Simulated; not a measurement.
# The vacancy V_P in BP (F-43m) at charge +2, part 2 of 2

One charge state (+2) of a vacancy in BP (F-43m), run in a cell of 54 host atoms with 1 P taken out.

Plane-wave PAW DFT, r2SCAN; relaxation and single points of a defect supercell at fixed charge in a uniform background.

So far: The starting structure; Geometry, r2SCAN.

## 3. Levels and charges at this geometry

Level of this step: plane-wave PAW DFT, r2SCAN; single point of a charged defect supercell on the structure relaxed with r2SCAN.

This run also reports how far each state near the gap is spread, and the spin density at the nuclei.

The input, qp2_M1.point/input.yaml:

```yaml
crystal:
  checkpoint: "../qp2_M1.relax.run"
  host: checkpoint
total_charge: 2
basis:
  ecutwfc: 500
  xc_grid: 2
hamiltonian:
  xc: r2scan
kpoints:
  mp_grid: { grid: [2, 2, 2], shift: [0.5, 0.5, 0.5] }
magnetization:
  spin_polarized: true
  initial_magnetization: 1
  spin_locking: { lock_magnetization: hard }
scf:
  occupations: { method: fixed }
  max_iter: 60
output:
  forces: true
  eigenvalues: true
  charged_corrections:
    epsilon: 9.31
    static_epsilon: 9.42
    defect_position: [0.25, 0.583333, 0.583333]
  eigenstates: { localisation: true }
  populations: true
  efg: {}
checkpoint:
  read: "../qp2_M1.relax.run"
  write: "../qp2_M1.point.run"
  compress: false
  write_wavefunctions: false
  write_every: 100000
```

Run with:

```console
dft run input.yaml --threads 4 --pin off --max-ram 7536MiB --backend cpu --events-out ev --progress --plain --runs-dir out
```

Numbers of over 12 decimals in the logs are rounded to 6 here.

Log:

```text
[...]
crystal.checkpoint: the structure is that of <dir>, a `relax` run, at its step 6: its result, under r2scan at a charge of 2 e; 53 atoms read, 0 with a starting moment; crystal.structure_sha256 for this input is
[...]
Crystal: 53 atoms, lattice volume = 630.197 Å³
Basis set: ecut = 500 eV, 16049 PW (Γ), exchange–correlation on 144×144×144 points (8 copies of the dense FFT grid, shifted against one another)
Bands: 158, of which v1, the nominal top of the filled ones, is band 105 counted from 1 (104 counted from 0)
Symmetry: 1 space group operations
[...]
k-points: 4 of 8 (time reversal used)
[...]
Stability of the state it starts from, as read at its close in the collinear treatment: not read, because the mixer in use, unlike msr1, does not test its closes by its own steps (another_mixer); its run was given moments
Starting moments: Σ|m| = 1 μB on 53 of 53 sites; this step starts from the density that it was given
[...]
SCF iter   1: F=—  HF=-24003.853080 eV  |F-HF|=—  |Δ(HF+E_count)|=         —  Δρ=6.56e-7 (↑6.56e-7 ↓6.48e-7)  dr2=1.37e-8  dr2_τ=4.47e-11  dr2_m=6.18e-12  M=1.000 μB ∫|m|=1.137 μB  β_m=1.20  ethr=2.08e-11  ⟨swp⟩=3.4  Hψ=2943  notcnv=0
[...]
SCF iter   2: F=-24003.853080 eV  HF=-24003.853080 eV  |F-HF|=3.58e-9  |Δ(HF+E_count)|=   2.76e-9  Δρ=5.12e-7 (↑5.12e-7 ↓5.08e-7)  dr2=8.57e-9  dr2_τ=2.63e-11  dr2_m=1.88e-12  M=1.000 μB ∫|m|=1.137 μB  ethr=6.56e-12  ⟨swp⟩=2.0  Hψ=2130  notcnv=0
SCF 1 converged in 2 iterations: F = -24003.853080 eV  dr2 = 8.57e-9
[...]
this state was not tested for a lower state beside it, because the mixer in use, unlike msr1, does not test its closes by its own steps (another_mixer; see scf.mixing.algorithm and scf.lower_state_search)
SCF converged after 2 iterations
Magnetization: 1.0000 μB (105.0000 up, 104.0000 down)
Absolute magnetization: 1.1395 μB (∫|ρ↑−ρ↓|, with the PAW one-centre terms)
[...]
Per-site moments (μB) at R_I (Å): [(0.0040929, 0.807677), (0.00196408, 0.809430), (0.00283909, 0.806155), [... 50 left out ...]
Free energy (F): -24003.853080 eV
[...]
Internal energy: -24003.853080 eV  (E = F + TS)
E sigma→0 (E₀):  -24003.853080 eV
Fermi energy:    8.399860 (↑ 8.388897, ↓ 8.399860) eV
[...]
--- Forces (eV/Å), atoms counted from 1 ---
  atom   1  B     -0.01198355     0.00579392    -0.00138322
  atom   2  P     -0.00290833     0.00264394    -0.00097718
  [... 1 atom left out ...]
  atom   4  P     -0.00044745    -0.00111167    -0.00638432
  [... 3 atoms left out ...]
  atom   8  P      0.00294524    -0.00123015    -0.00175143
  [... 4 atoms left out ...]
  atom  13  P      0.00082111    -0.00130868     0.00096373
  [... 2 atoms left out ...]
  atom  16  B      0.00704089    -0.00490864    -0.01019014
  [... 8 atoms left out ...]
  atom  25  P      0.00279386    -0.00494422    -0.00365456
  [... 2 atoms left out ...]
  atom  28  B      0.00336222    -0.00278514     0.01187009
  [... 3 atoms left out ...]
  atom  32  B      0.00740940    -0.00038930    -0.00348594
  [... 1 atom left out ...]
  atom  34  B      0.00308218    -0.00320307    -0.00297941
  [... 10 atoms left out ...]
  atom  45  P      0.00289967     0.00963098     0.01235633
  [... 5 atoms left out ...]
  atom  51  P     -0.00756090     0.01110978    -0.00014528
  [... 2 atoms left out ...]
  max |Σ_I F_I| component: 1.88e-3 eV/Å
--- PAW observables at the nuclei: V_zz in 10²¹ V/m², potentials from the cell's mean, atoms counted from 1 ---
  [... 6 lines on atoms farther from the defect left out ...]
  atom   4  P  V_zz =    +1.405634   η = 0.3508   by run symmetry: allowed
            electrostatic potential = -1494.655510 V   contact ρ = 15990.510818 e/Å³   contact ρ_s (e/Å³): all electrons -0.014446, valence -0.012138
  [... 6 lines on atoms farther from the defect left out ...]
  atom   8  P  V_zz =    +1.436017   η = 0.4032   by run symmetry: allowed
[...]
atom  13  P  V_zz =    +1.464915   η = 0.3858   by run symmetry: allowed
[...]
atom  16  B  V_zz =    +3.126276   η = 0.0198   by run symmetry: allowed
[...]
atom  25  P  V_zz =    +1.502779   η = 0.4037   by run symmetry: allowed
[...]
atom  28  B  V_zz =    +3.115315   η = 0.0110   by run symmetry: allowed
[...]
atom  32  B  V_zz =    +3.116551   η = 0.0127   by run symmetry: allowed
[...]
atom  34  B  V_zz =    +2.873631   η = 0.0189   by run symmetry: allowed
[...]
atom  45  P  V_zz =    +1.601646   η = 0.5865   by run symmetry: allowed
[...]
atom  51  P  V_zz =    +1.520875   η = 0.3819   by run symmetry: allowed
[...]
--- Charged-cell corrections in eV (Makov–Payne, q = +2.000 e, ε = 9.310 of the electrons, 9.420 with the ions) ---
[...]
E_corr1          = +1.042108  (monopole, q²α_M/2εL)
  F Makov-Payne    = n/a  (the rows are of the electrons' constant alone; dft place-levels tells what screens the charge)
[...]
--- Band table (eV; the first three rows and the last of 8) ---
[...]
[... further k-points left out ...]
--- Löwdin populations: 53 sites ---
  site symbol       q [e]    m [muB]
     0      B      3.6619     0.0059
     1      P      4.2175     0.0012
  [... 1 atom left out ...]
     3      P      4.2053    -0.0040
  [... 3 atoms left out ...]
     7      P      4.2054    -0.0042
  [... 4 atoms left out ...]
    12      P      4.2052    -0.0036
  [... 2 atoms left out ...]
    15      B      3.4220     0.1685
  [... 8 atoms left out ...]
    24      P      4.2056    -0.0062
  [... 2 atoms left out ...]
    27      B      3.4225     0.1582
  [... 3 atoms left out ...]
    31      B      3.4225     0.1595
  [... 1 atom left out ...]
    33      B      3.4458     0.2529
  [... 10 atoms left out ...]
    44      P      4.2051    -0.0051
  [... 5 atoms left out ...]
    50      P      4.2055    -0.0054
  [... 2 atoms left out ...]
  spilling = 0.008649 (of n_electrons = 209.000000)
```

It took 43 s on 4 threads of Arm Neoverse V2, shared host; peak memory 2.9 GiB; 2.8 min of CPU time.

States next to the filling edge at the first k-point, on the run's own zero (eigenstates.tsv). The participation number counts the atoms that a state is spread over, of 53; bands count from 0.

```
spin  band  energy (eV)  occupation  participation  largest share on  share
down    98        7.368        1.00           44.8               B40   0.03
down    99        7.584        1.00           47.6               B14   0.03
down   100        7.623        1.00           47.7               B26   0.03
down   101        7.697        1.00           44.9                B9   0.04
down   102        8.156        1.00           11.0               B28   0.15
down   103        8.400        1.00           45.5                B9   0.04
down   104        8.457        0.00           45.1                B9   0.04
down   105       10.360        0.00            8.3               B34   0.32
down   106       10.626        0.00           16.6               B28   0.17
down   107       10.636        0.00           17.1               B16   0.20
down   108       10.960        0.00           37.8               B28   0.08
  up    99        7.569        1.00           47.1               B14   0.03
  up   100        7.582        1.00           47.2               B26   0.04
  up   101        7.638        1.00           16.1               B28   0.12
  up   102        7.683        1.00           39.6               B34   0.07
  up   103        8.368        1.00           44.8                B9   0.04
  up   104        8.389        1.00           44.6                B9   0.04
  up   105        9.859        0.00            6.5               B34   0.37
  up   106       10.335        0.00            9.1               B16   0.29
  up   107       10.339        0.00            9.1               B28   0.23
  up   108       10.897        0.00           48.6               B16   0.04
  up   109       10.903        0.00           48.8               B28   0.04
```

Under r2SCAN at the first k-point of a 2×2×2 shifted mesh, the highest filled state is spin down, spread over 46 of 53 atoms, and the lowest empty one, 0.06 eV above it, is spin down, spread over 45 of 53 atoms.

Löwdin populations of the atoms near the centre, and their excess over far atoms of the same element, which can also hold differences between inequivalent host sites (the log counts sites from 0):

```
atom  distance from the centre (Å)  electrons  excess
 B34                          2.23      3.446  -0.195
 B32                          2.24      3.423  -0.218
 B16                          2.24      3.422  -0.219
 B28                          2.25      3.423  -0.218
  P8                          3.20      4.205  -0.009
 P13                          3.20      4.205  -0.009
 P45                          3.20      4.205  -0.009
  P4                          3.20      4.205  -0.009
```

The largest moments in the atoms' spheres: B34 0.08, B16 0.06, B32 0.05, B28 0.05, B9 0.01, B24 0.01 μB.

Contact couplings A = (2/3) μ0 ge μB gN μN ρs / (2S h), for each element's most abundant magnetic isotope:

```
atom  isotope  distance from the centre (Å)  contact spin density (e/Å³)  A (MHz)
 B34      11B                          2.23                        0.203     43.1
 B16      11B                          2.24                        0.187     39.7
 B32      11B                          2.24                        0.173     36.9
 B28      11B                          2.25                        0.171     36.4
 B52      11B                          4.95                       0.0773     16.4
 B30      11B                          4.94                       0.0770     16.4
 B22      11B                          4.95                       0.0770     16.4
 P15      31P                          3.21                      -0.0567    -15.2
 P11      31P                          3.21                      -0.0563    -15.1
 P27      31P                          3.21                      -0.0538    -14.4
```

From the caveats of place-levels on the r2SCAN run of this state at a 2×2×2 shifted mesh, each cut to its opening words:

- charge +2 (1 μB): it parts from the run at its places by a charge that spreads by about 1.4 Å along one vector (1.4 Å or more is wide), by its potential at epsilon 9.31, taken [...]
- charge +2 (1 μB): a band-filling correction moves a carrier to the host's band edge, which changes its energy by -0.638 eV
- charge +2 (1 μB): its alignment with the host at atomic sites is doubtful: the mean over the far sites moves by -0.2437 eV from their farther parts to their nearer, more than [...]
- charge +2 (1 μB): flagged: stability check not made

## 4. What came out

```yaml
charge: +2
total_moment: 1.00 μB, locked in the input
energy_gained_in_the_first_finished_relaxation_of_this_state_as_set_up: 2.44 eV, from the randomly displaced start
largest_displacement_from_the_ideal_sites: 0.29 Å
atoms_nearest_to_the_centre: B 2.23, B 2.24, B 2.24, B 2.25, P 3.20, P 3.20, P 3.20, P 3.20, P 3.21, P 3.21, P 3.21, P 3.21, P 3.21, P 3.21 Å
highest_filled_state_at_the_first_k_point: spin down, spread over 46 of 53 atoms
lowest_empty_state_at_the_first_k_point: 0.06 eV above it, spin down, spread over 45 of 53 atoms
```

In words: At charge +2 the cell relaxes by 2.44 eV from its start (a figure that depends in part on that start) in its first finished relaxation; after the last one (r2SCAN) atoms stand up to 0.29 Å from the ideal sites; at the first k-point the highest filled state is spread over 46 of 53 atoms and the lowest empty one lies 0.06 eV above it. place-levels (r2SCAN) holds charge +2 at 1 μB, and puts (+3/+2) at -0.03 eV (with band filling) (no change of the lowest state) and (+2/+1) at -0.17 eV (with band filling) (no change of the lowest state) above the valence top, with a gap of 1.41 eV. The energy fell by 2.440 eV from the randomly displaced start; against the sites as typed, B28 ends farthest off, by 0.29 Å, once the mean shift is taken out. Against a neutral run at the same places, place-levels reads the difference in charge as wide (1.41 Å where it is widest against the cell, wide from 1.36 Å); the carrier so read can be that of either run. Under r2SCAN at a 2×2×2 shifted mesh, the place-levels run that reads this state adds a band-filling term of -0.64 eV, which it does where it finds carriers beyond a band edge of the host. Under r2SCAN the spin or a carrier reads as spread out; as far as it is, those hyperfine couplings shrink as the cell grows and aren't those of a centre alone. What this leaves open: r2SCAN makes the gap too small and tends to spread out bound carriers.

[Logs are printed without paths, hosts, clocks, repeated set-up lines and the standing remarks that a program may print on its own settings, such as how far it seeks lower states.]

[Hosts, paths, dates, database ids (printed as entryN), source tags and the programs' standing remarks are cut or masked in the printed files.]

[A defect's name tells the site on which it was built; relaxed atoms can leave that site.]

[For some hosts the program warned that the k-mesh of the response run may be too coarse for force constants and the static dielectric constant; such warnings are not shown here.]
